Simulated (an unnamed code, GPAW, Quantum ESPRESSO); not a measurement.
# Bands by layer and vacuum level of the (111) face of fcc Al (9-atom slab), part 5 of 8

Aim: the bands that angle-resolved photoemission would see on the (111) face of fcc Al (9-atom slab), and the vacuum level.

From the literature, measured:
- Work function, clean Al(111): 4.24 eV (quoted literature experimental value). Quoted in “Microstructure, Corrosion and Mechanical Properties of TiC Particles/Al-5Mg Composite Fillers for Tungsten Arc Welding of 5083 Aluminum Alloy”, 2019, pmc:6766326.

unnamed code, Quantum ESPRESSO 7.5 and GPAW 26.7.0; DFT, PBE, plane-wave PAW, default files, scalar-relativistic (the session's first sound run).

So far, work function, upper face (eV): step 3 (relaxation, PBE) 4.04; step 4 (layer-resolved bands, DOS and potential, PBE) 4.08; step 5 (core holes, PBE) 4.07; step 7 (Quantum ESPRESSO: planar potential) 4.08.

## (8) Projected DOS and spectra

Level of this step: DFT, PBE, plane waves, ultrasoft GBRV pseudopotentials, scalar-relativistic (Quantum ESPRESSO).

projwfc.x splits the states by atom and shell, which the spectra need, since each shell has its own cross section.

File projwfc.in:

```
&projwfc
  prefix = 'pes'
  outdir = './tmp'
  filpdos = 'pes'
  ngauss = 0
  degauss = 0.01102
  DeltaE = 0.05
  Emin = -26.84
  Emax = 15.16
/
```

Command:

```sh
> OMP_NUM_THREADS=1 mpirun -n 4 projwfc.x -in projwfc.in > projwfc.out
```

Output:

```text
[banner, memory and clock lines left out]
Program PROJWFC v.7.5 starts

          URL

     ./tmp/pes.save/

     IMPORTANT: XC functional enforced from input :
     Exchange-correlation= PBE
                           (   1   4   3   4   0   0   0)
     Any further DFT definition will be discarded
     Please, verify this is what you really want

     negative rho (up, down):  1.758E-04 0.000E+00

     Gaussian broadening (read from input): ngauss,degauss=   0    0.011020

     Calling projwave ....
     one sub-group per band group will be used

     linear algebra parallelized on   4 procs

  Problem Sizes
  natomwfc =           36
  nx       =           18
  nbnd     =           24
  nkstot   =           37
  npwx     =         1832
  nkb      =           81

     Atomic states used for projection
     (read from pseudopotential files):

     state #   1: atom   1 (Al ), wfc  1 (l=0 m= 1)
     state #   2: atom   1 (Al ), wfc  2 (l=1 m= 1)
     state #   3: atom   1 (Al ), wfc  2 (l=1 m= 2)
     state #   4: atom   1 (Al ), wfc  2 (l=1 m= 3)
     state #   5: atom   2 (Al ), wfc  1 (l=0 m= 1)
     state #   6: atom   2 (Al ), wfc  2 (l=1 m= 1)
     state #   7: atom   2 (Al ), wfc  2 (l=1 m= 2)
     state #   8: atom   2 (Al ), wfc  2 (l=1 m= 3)
     state #   9: atom   3 (Al ), wfc  1 (l=0 m= 1)
     state #  10: atom   3 (Al ), wfc  2 (l=1 m= 1)
     state #  11: atom   3 (Al ), wfc  2 (l=1 m= 2)
     state #  12: atom   3 (Al ), wfc  2 (l=1 m= 3)
     state #  13: atom   4 (Al ), wfc  1 (l=0 m= 1)
     state #  14: atom   4 (Al ), wfc  2 (l=1 m= 1)
     state #  15: atom   4 (Al ), wfc  2 (l=1 m= 2)
     state #  16: atom   4 (Al ), wfc  2 (l=1 m= 3)
[...]
state #  29: atom   8 (Al ), wfc  1 (l=0 m= 1)
     state #  30: atom   8 (Al ), wfc  2 (l=1 m= 1)
     state #  31: atom   8 (Al ), wfc  2 (l=1 m= 2)
     state #  32: atom   8 (Al ), wfc  2 (l=1 m= 3)
     state #  33: atom   9 (Al ), wfc  1 (l=0 m= 1)
     state #  34: atom   9 (Al ), wfc  2 (l=1 m= 1)
     state #  35: atom   9 (Al ), wfc  2 (l=1 m= 2)
     state #  36: atom   9 (Al ), wfc  2 (l=1 m= 3)

 k =   0.0000000000  0.0000000000  0.0000000000
==== e(   1) =    -7.90157 eV ====
     psi = 0.178*[#  17]+0.167*[#  13]+0.167*[#  21]+0.128*[#   9]+0.128*[#  25]
          +0.068*[#   5]+0.068*[#  29]+0.018*[#   1]+0.018*[#  33]+0.012*[#   6]
          +0.012*[#  30]+0.010*[#   2]+0.010*[#  34]+0.005*[#  10]+0.005*[#  26]

    |psi|^2 = 0.995
==== e(   2) =    -7.69333 eV ====
     psi = 0.154*[#   9]+0.154*[#  25]+0.138*[#   5]+0.138*[#  29]+0.061*[#  13]
          +0.061*[#  21]+0.057*[#  18]+0.047*[#   1]+0.047*[#  33]+0.037*[#  14]
          +0.037*[#  22]+0.021*[#   2]+0.021*[#  34]+0.008*[#   6]+0.008*[#  30]
          +0.004*[#  10]+0.004*[#  26]
    |psi|^2 = 0.994
==== e(   3) =    -7.26833 eV ====
     psi = 0.134*[#  17]+0.123*[#   5]+0.123*[#  29]+0.082*[#  10]+0.082*[#  26]
          +0.072*[#   1]+0.072*[#  33]+0.067*[#  14]+0.067*[#  22]+0.041*[#  13]
          +0.041*[#  21]+0.022*[#   2]+0.022*[#  34]+0.021*[#   9]+0.021*[#  25]
          +0.004*[#   6]+0.004*[#  30]
    |psi|^2 = 0.994
==== e(   4) =    -6.72445 eV ====
     psi = 0.109*[#  18]+0.097*[#   1]+0.097*[#  33]+0.096*[#  10]+0.096*[#  26]
          +0.091*[#  13]+0.091*[#  21]+0.066*[#   5]+0.066*[#  29]+0.056*[#   6]
          +0.056*[#  30]+0.017*[#   9]+0.017*[#  25]+0.014*[#   2]+0.014*[#  34]
          +0.005*[#  14]+0.005*[#  22]
    |psi|^2 = 0.994
==== e(   5) =    -6.04941 eV ====
     psi = 0.130*[#   6]+0.130*[#  30]+0.118*[#  14]+0.118*[#  22]+0.113*[#   1]
          +0.113*[#  33]+0.087*[#  17]+0.072*[#   9]+0.072*[#  25]+0.010*[#   5]
          +0.010*[#  29]+0.006*[#  10]+0.006*[#  26]+0.003*[#   2]+0.003*[#  34]

    |psi|^2 = 0.995
==== e(   6) =    -5.24465 eV ====
     psi = 0.133*[#   6]+0.133*[#  30]+0.128*[#  18]+0.118*[#   1]+0.118*[#  33]
          +0.065*[#  13]+0.065*[#  21]+0.054*[#  10]+0.054*[#  26]+0.038*[#   9]
          +0.038*[#  25]+0.020*[#  14]+0.020*[#  22]+0.004*[#   5]+0.004*[#  29]

    |psi|^2 = 0.994
==== e(   7) =    -4.29705 eV ====
     psi = 0.126*[#  10]+0.126*[#  26]+0.111*[#   1]+0.111*[#  33]+0.079*[#  17]
          +0.072*[#  14]+0.072*[#  22]+0.057*[#   6]+0.057*[#  30]+0.040*[#   5]
          +0.040*[#  29]+0.036*[#  13]+0.036*[#  21]+0.014*[#   2]+0.014*[#  34]

    |psi|^2 = 0.994
==== e(   8) =    -3.17136 eV ====
     psi = 0.130*[#  18]+0.101*[#  14]+0.101*[#  22]+0.100*[#   1]+0.100*[#  33]
          +0.072*[#   5]+0.072*[#  29]+0.056*[#   9]+0.056*[#  25]+0.045*[#   2]
          +0.045*[#  34]+0.037*[#  10]+0.037*[#  26]+0.018*[#  13]+0.018*[#  21]
          +0.001*[#   6]+0.001*[#  30]
    |psi|^2 = 0.992
==== e(   9) =    -1.91870 eV ====
     psi = 0.094*[#   2]+0.094*[#  34]+0.089*[#   1]+0.089*[#  33]+0.085*[#  17]
[...]
+0.003*[#  14]+0.003*[#  22]
    |psi|^2 = 0.983
==== e(  10) =    -0.78121 eV ====
     psi = 0.125*[#   2]+0.125*[#  34]+0.089*[#  18]+0.086*[#  14]+0.086*[#  22]
[...]
+0.002*[#  13]+0.002*[#  21]
    |psi|^2 = 0.988
==== e(  11) =     0.70706 eV ====
     psi = 0.132*[#   2]+0.132*[#  34]+0.120*[#  17]+0.097*[#  13]+0.097*[#  21]
[...]
+0.010*[#   5]+0.010*[#  29]
    |psi|^2 = 0.971
==== e(  12) =     2.22391 eV ====
     psi = 0.144*[#   2]+0.144*[#  34]+0.107*[#   9]+0.107*[#  25]+0.083*[#   5]
[...]
+0.037*[#  22]+0.017*[#   6]+0.017*[#  30]
    |psi|^2 = 0.956
==== e(  13) =     3.72538 eV ====
     psi = 0.143*[#   2]+0.143*[#  34]+0.131*[#   5]+0.131*[#  29]+0.106*[#  17]
[...]
+0.003*[#   6]+0.003*[#  30]
    |psi|^2 = 0.939
==== e(  14) =     5.17808 eV ====
     psi = 0.117*[#   2]+0.117*[#  34]+0.074*[#  13]+0.074*[#  21]+0.070*[#   5]
[...]
+0.002*[#  14]+0.002*[#  22]
    |psi|^2 = 0.876
==== e(  15) =     6.34315 eV ====
     psi = 0.070*[#   6]+0.070*[#  30]+0.066*[#   9]+0.066*[#  25]+0.052*[#   2]
[...]
|psi|^2 = 0.537
==== e(  16) =     7.12334 eV ====
     psi = 0.035*[#  13]+0.035*[#  21]+0.034*[#  10]+0.034*[#  26]+0.021*[#  18]
[...]
|psi|^2 = 0.217
[...]
+0.007*[#  33]+0.003*[#   5]+0.003*[#  29]
[...]
+0.002*[#  14]+0.002*[#  22]
[...]
+0.001*[#   9]+0.001*[#  25]
[...]
+0.007*[#  33]+0.007*[#   5]+0.007*[#  29]
[...]
+0.003*[#  29]
[...]
+0.002*[#   4]+0.002*[#  35]+0.002*[#  36]
[...]
+0.002*[#  24]
[...]
+0.002*[#   7]+0.002*[#   8]+0.002*[#  31]+0.002*[#  32]
[...]
+0.001*[#  27]+0.001*[#  28]
[...]
+0.002*[#  20]
[...]
+0.001*[#  12]+0.001*[#  27]+0.001*[#  28]+0.001*[#  30]
[...]
+0.001*[#  36]
[...]
+0.002*[#  16]+0.002*[#  23]+0.002*[#  24]
[...]
+0.003*[#  19]+0.003*[#  20]+0.003*[#  30]
[...]
+0.001*[#  11]+0.001*[#  12]+0.001*[#  27]+0.001*[#  28]
[...]
+0.002*[#  29]
[...]
+0.002*[#  15]+0.002*[#  16]+0.002*[#  23]+0.002*[#  24]
[...]
+0.001*[#  27]+0.001*[#  28]+0.001*[#  19]+0.001*[#  20]
[...]
+0.002*[#  24]+0.002*[#  34]
[...]
+0.002*[#  26]+0.001*[#   1]+0.001*[#  33]+0.001*[#  17]
[...]
+0.002*[#   5]+0.002*[#  29]+0.001*[#  17]+0.001*[#  18]
[...]
k =   0.0000000000  0.1283000598  0.0000000000
[...]
+0.002*[#   4]+0.002*[#  35]+0.002*[#  36]
[...]
+0.006*[#  36]+0.003*[#  10]+0.003*[#  26]
[...]
+0.002*[#  12]+0.002*[#  27]+0.002*[#  28]
[...]
+0.001*[#   7]+0.001*[#   8]+0.001*[#  31]+0.001*[#  32]
[...]
+0.004*[#  27]+0.004*[#  28]
[...]
+0.003*[#  15]+0.003*[#  16]+0.003*[#  23]+0.003*[#  24]
[...]
+0.001*[#  24]+0.001*[#   6]+0.001*[#  30]
[...]
+0.002*[#  21]
[...]
+0.002*[#  36]
[...]
+0.002*[#  28]
[...]
+0.003*[#  27]+0.003*[#  28]+0.003*[#  14]+0.003*[#  22]
[...]
+0.001*[#  29]
[...]
+0.002*[#  33]+0.002*[#   9]+0.002*[#  25]
[...]
+0.001*[#   4]+0.001*[#  35]+0.001*[#  36]
[...]
+0.002*[#  24]
[...]
+0.001*[#   4]+0.001*[#  35]+0.001*[#  36]
[...]
+0.003*[#  35]+0.003*[#  36]+0.003*[#   1]+0.003*[#  33]
[...]
+0.005*[#   6]+0.005*[#  30]+0.005*[#  33]+0.002*[#  17]
[...]
+0.001*[#  12]+0.001*[#  27]+0.001*[#  28]+0.001*[#  33]
[...]
+0.005*[#  11]+0.005*[#  12]+0.005*[#  27]+0.005*[#  28]
[...]
k =   0.0000000000  0.1924500897  0.0000000000
[...]
+0.003*[#  36]+0.003*[#  10]+0.003*[#  26]
[...]
+0.006*[#  30]+0.002*[#  10]+0.002*[#  26]
[...]
+0.002*[#   7]+0.002*[#   8]+0.002*[#  31]+0.002*[#  32]
[...]
+0.005*[#   5]+0.005*[#  29]
[...]
+0.003*[#  24]
[...]
+0.002*[#  30]
[...]
+0.001*[#  10]+0.001*[#  26]
[...]
+0.002*[#  34]
[...]
+0.001*[#  35]+0.001*[#  36]
[...]
k =   0.0000000000  0.2566001197  0.0000000000
[...]
+0.002*[#  32]
[...]
+0.004*[#  24]
[...]
+0.003*[#  17]
[...]
+0.007*[#   6]+0.007*[#  30]
[...]
+0.001*[#  23]+0.001*[#  24]
[...]
k =   0.0000000000  0.3207501496  0.0000000000
[...]
+0.004*[#  18]+0.002*[#  17]
[...]
+0.002*[#  25]+0.002*[#  18]
[...]
+0.002*[#  23]+0.002*[#  24]
[...]
+0.005*[#  23]+0.005*[#  24]
[...]
k =   0.0000000000  0.3849001795  0.0000000000
[...]
+0.010*[#   2]+0.010*[#  34]
[...]
k =   0.0000000000  0.4490502094  0.0000000000
[...]
+0.017*[#  23]+0.017*[#  24]+0.003*[#   2]+0.003*[#  34]
[...]
[... cut ...]
1]+0.005*[#  33]

[...]
+0.006*[#  31]+0.006*[#  32]+0.002*[#   5]+0.002*[#  29]
[...]
k =   0.2222222222  0.3849001795  0.0000000000
[...]
+0.010*[#  28]+0.002*[#  14]+0.002*[#  22]
[...]
+0.004*[#  31]+0.004*[#  32]+0.002*[#  10]+0.002*[#  26]
[...]
+0.017*[#  23]+0.017*[#  24]+0.003*[#   2]+0.003*[#  34]
[...]
+0.008*[#  24]
[...]
+0.005*[#  23]+0.005*[#  24]+0.003*[#  19]+0.003*[#  20]
[...]
+0.007*[#  36]+0.001*[#   1]+0.001*[#  33]
[...]
+0.003*[#  22]+0.001*[#  10]+0.001*[#  26]
[...]
+0.002*[#  33]
[...]
+0.002*[#  10]+0.002*[#  26]
[...]
+0.007*[#  21]+0.006*[#   9]+0.006*[#  25]
[...]
+0.002*[#  29]
[...]
+0.004*[#  11]+0.004*[#  12]+0.004*[#  27]+0.004*[#  28]
[...]
+0.001*[#  34]
[...]
+0.001*[#  24]
[...]
+0.006*[#  34]+0.001*[#   5]+0.001*[#  29]
[...]
+0.003*[#   5]+0.003*[#  29]+0.002*[#   1]+0.002*[#  33]
[...]
|psi|^2 = 0.964
==== e(  24) =     6.05159 eV ====
     psi = 0.067*[#   3]+0.067*[#   4]+0.067*[#  35]+0.067*[#  36]+0.058*[#   1]
[...]
+0.003*[#  29]+0.002*[#  14]+0.002*[#  22]
    |psi|^2 = 0.870

 k =   0.2222222222 -0.7056503291  0.0000000000
==== e(   1) =    -3.43042 eV ====
     psi = 0.065*[#  19]+0.065*[#  20]+0.062*[#  15]+0.062*[#  16]+0.062*[#  23]
[...]
+0.002*[#  30]
    |psi|^2 = 0.995
==== e(   2) =    -3.22906 eV ====
     psi = 0.067*[#  11]+0.067*[#  12]+0.067*[#  27]+0.067*[#  28]+0.063*[#   9]
[...]
+0.002*[#  30]
    |psi|^2 = 0.995
==== e(   3) =    -2.81514 eV ====
     psi = 0.071*[#  17]+0.071*[#  19]+0.071*[#  20]+0.060*[#   5]+0.060*[#  29]
[...]
+0.010*[#  28]+0.009*[#   2]+0.009*[#  34]
    |psi|^2 = 0.995
==== e(   4) =    -2.28754 eV ====
     psi = 0.060*[#  13]+0.060*[#  21]+0.054*[#  15]+0.054*[#  16]+0.054*[#  23]
[...]
+0.009*[#  34]+0.002*[#  14]+0.002*[#  22]
    |psi|^2 = 0.994
==== e(   5) =    -1.63495 eV ====
     psi = 0.060*[#  17]+0.055*[#   1]+0.055*[#  33]+0.055*[#   9]+0.055*[#  25]
[...]
+0.005*[#  32]+0.005*[#  34]+0.002*[#  10]+0.002*[#  26]
    |psi|^2 = 0.993
==== e(   6) =    -0.86189 eV ====
     psi = 0.059*[#  18]+0.058*[#   1]+0.058*[#   6]+0.058*[#  30]+0.058*[#  33]
          +0.052*[#   3]+0.052*[#   4]+0.052*[#  35]+0.052*[#  36]+0.045*[#  13]
          +0.045*[#  21]+0.038*[#  15]+0.038*[#  16]+0.038*[#  23]+0.038*[#  24]
          +0.029*[#   9]+0.029*[#  25]+0.027*[#  10]+0.027*[#  26]+0.025*[#  11]
          +0.025*[#  12]+0.025*[#  27]+0.025*[#  28]+0.010*[#  14]+0.010*[#  22]
          +0.004*[#   5]+0.004*[#  29]+0.003*[#   7]+0.003*[#   8]+0.003*[#  31]
          +0.003*[#  32]
    |psi|^2 = 0.992
==== e(   7) =     0.03695 eV ====
     psi = 0.076*[#  10]+0.076*[#  26]+0.047*[#   1]+0.047*[#  33]+0.047*[#   3]
          +0.047*[#   4]+0.047*[#  35]+0.047*[#  36]+0.045*[#  17]+0.045*[#  19]
          +0.045*[#  20]+0.041*[#  14]+0.041*[#  22]+0.032*[#   6]+0.032*[#  30]
          +0.025*[#   7]+0.025*[#   8]+0.025*[#  31]+0.025*[#  32]+0.024*[#   5]
          +0.024*[#  29]+
```

Numbers from this step:

```
share of occupied states in no projected shell : 0.0156 of the occupied states in the window
DOS at the Fermi level                         : 3.359 states/eV/cell
```

(Continued in part 6 of 8.)

[Logs are printed without paths, hosts, clocks, repeated set-up lines and the standing remarks that a program may print on its own settings, such as how far it seeks lower states.]

[Hosts, paths, dates, database ids (printed as entryN), source tags and the programs' standing remarks are cut or masked in the printed files.]

[Maps of the electrostatic potential energy from the unnamed code leave out the sawtooth potential of an applied field or a dipole correction, so their vacuum need not be flat; work functions include it.]
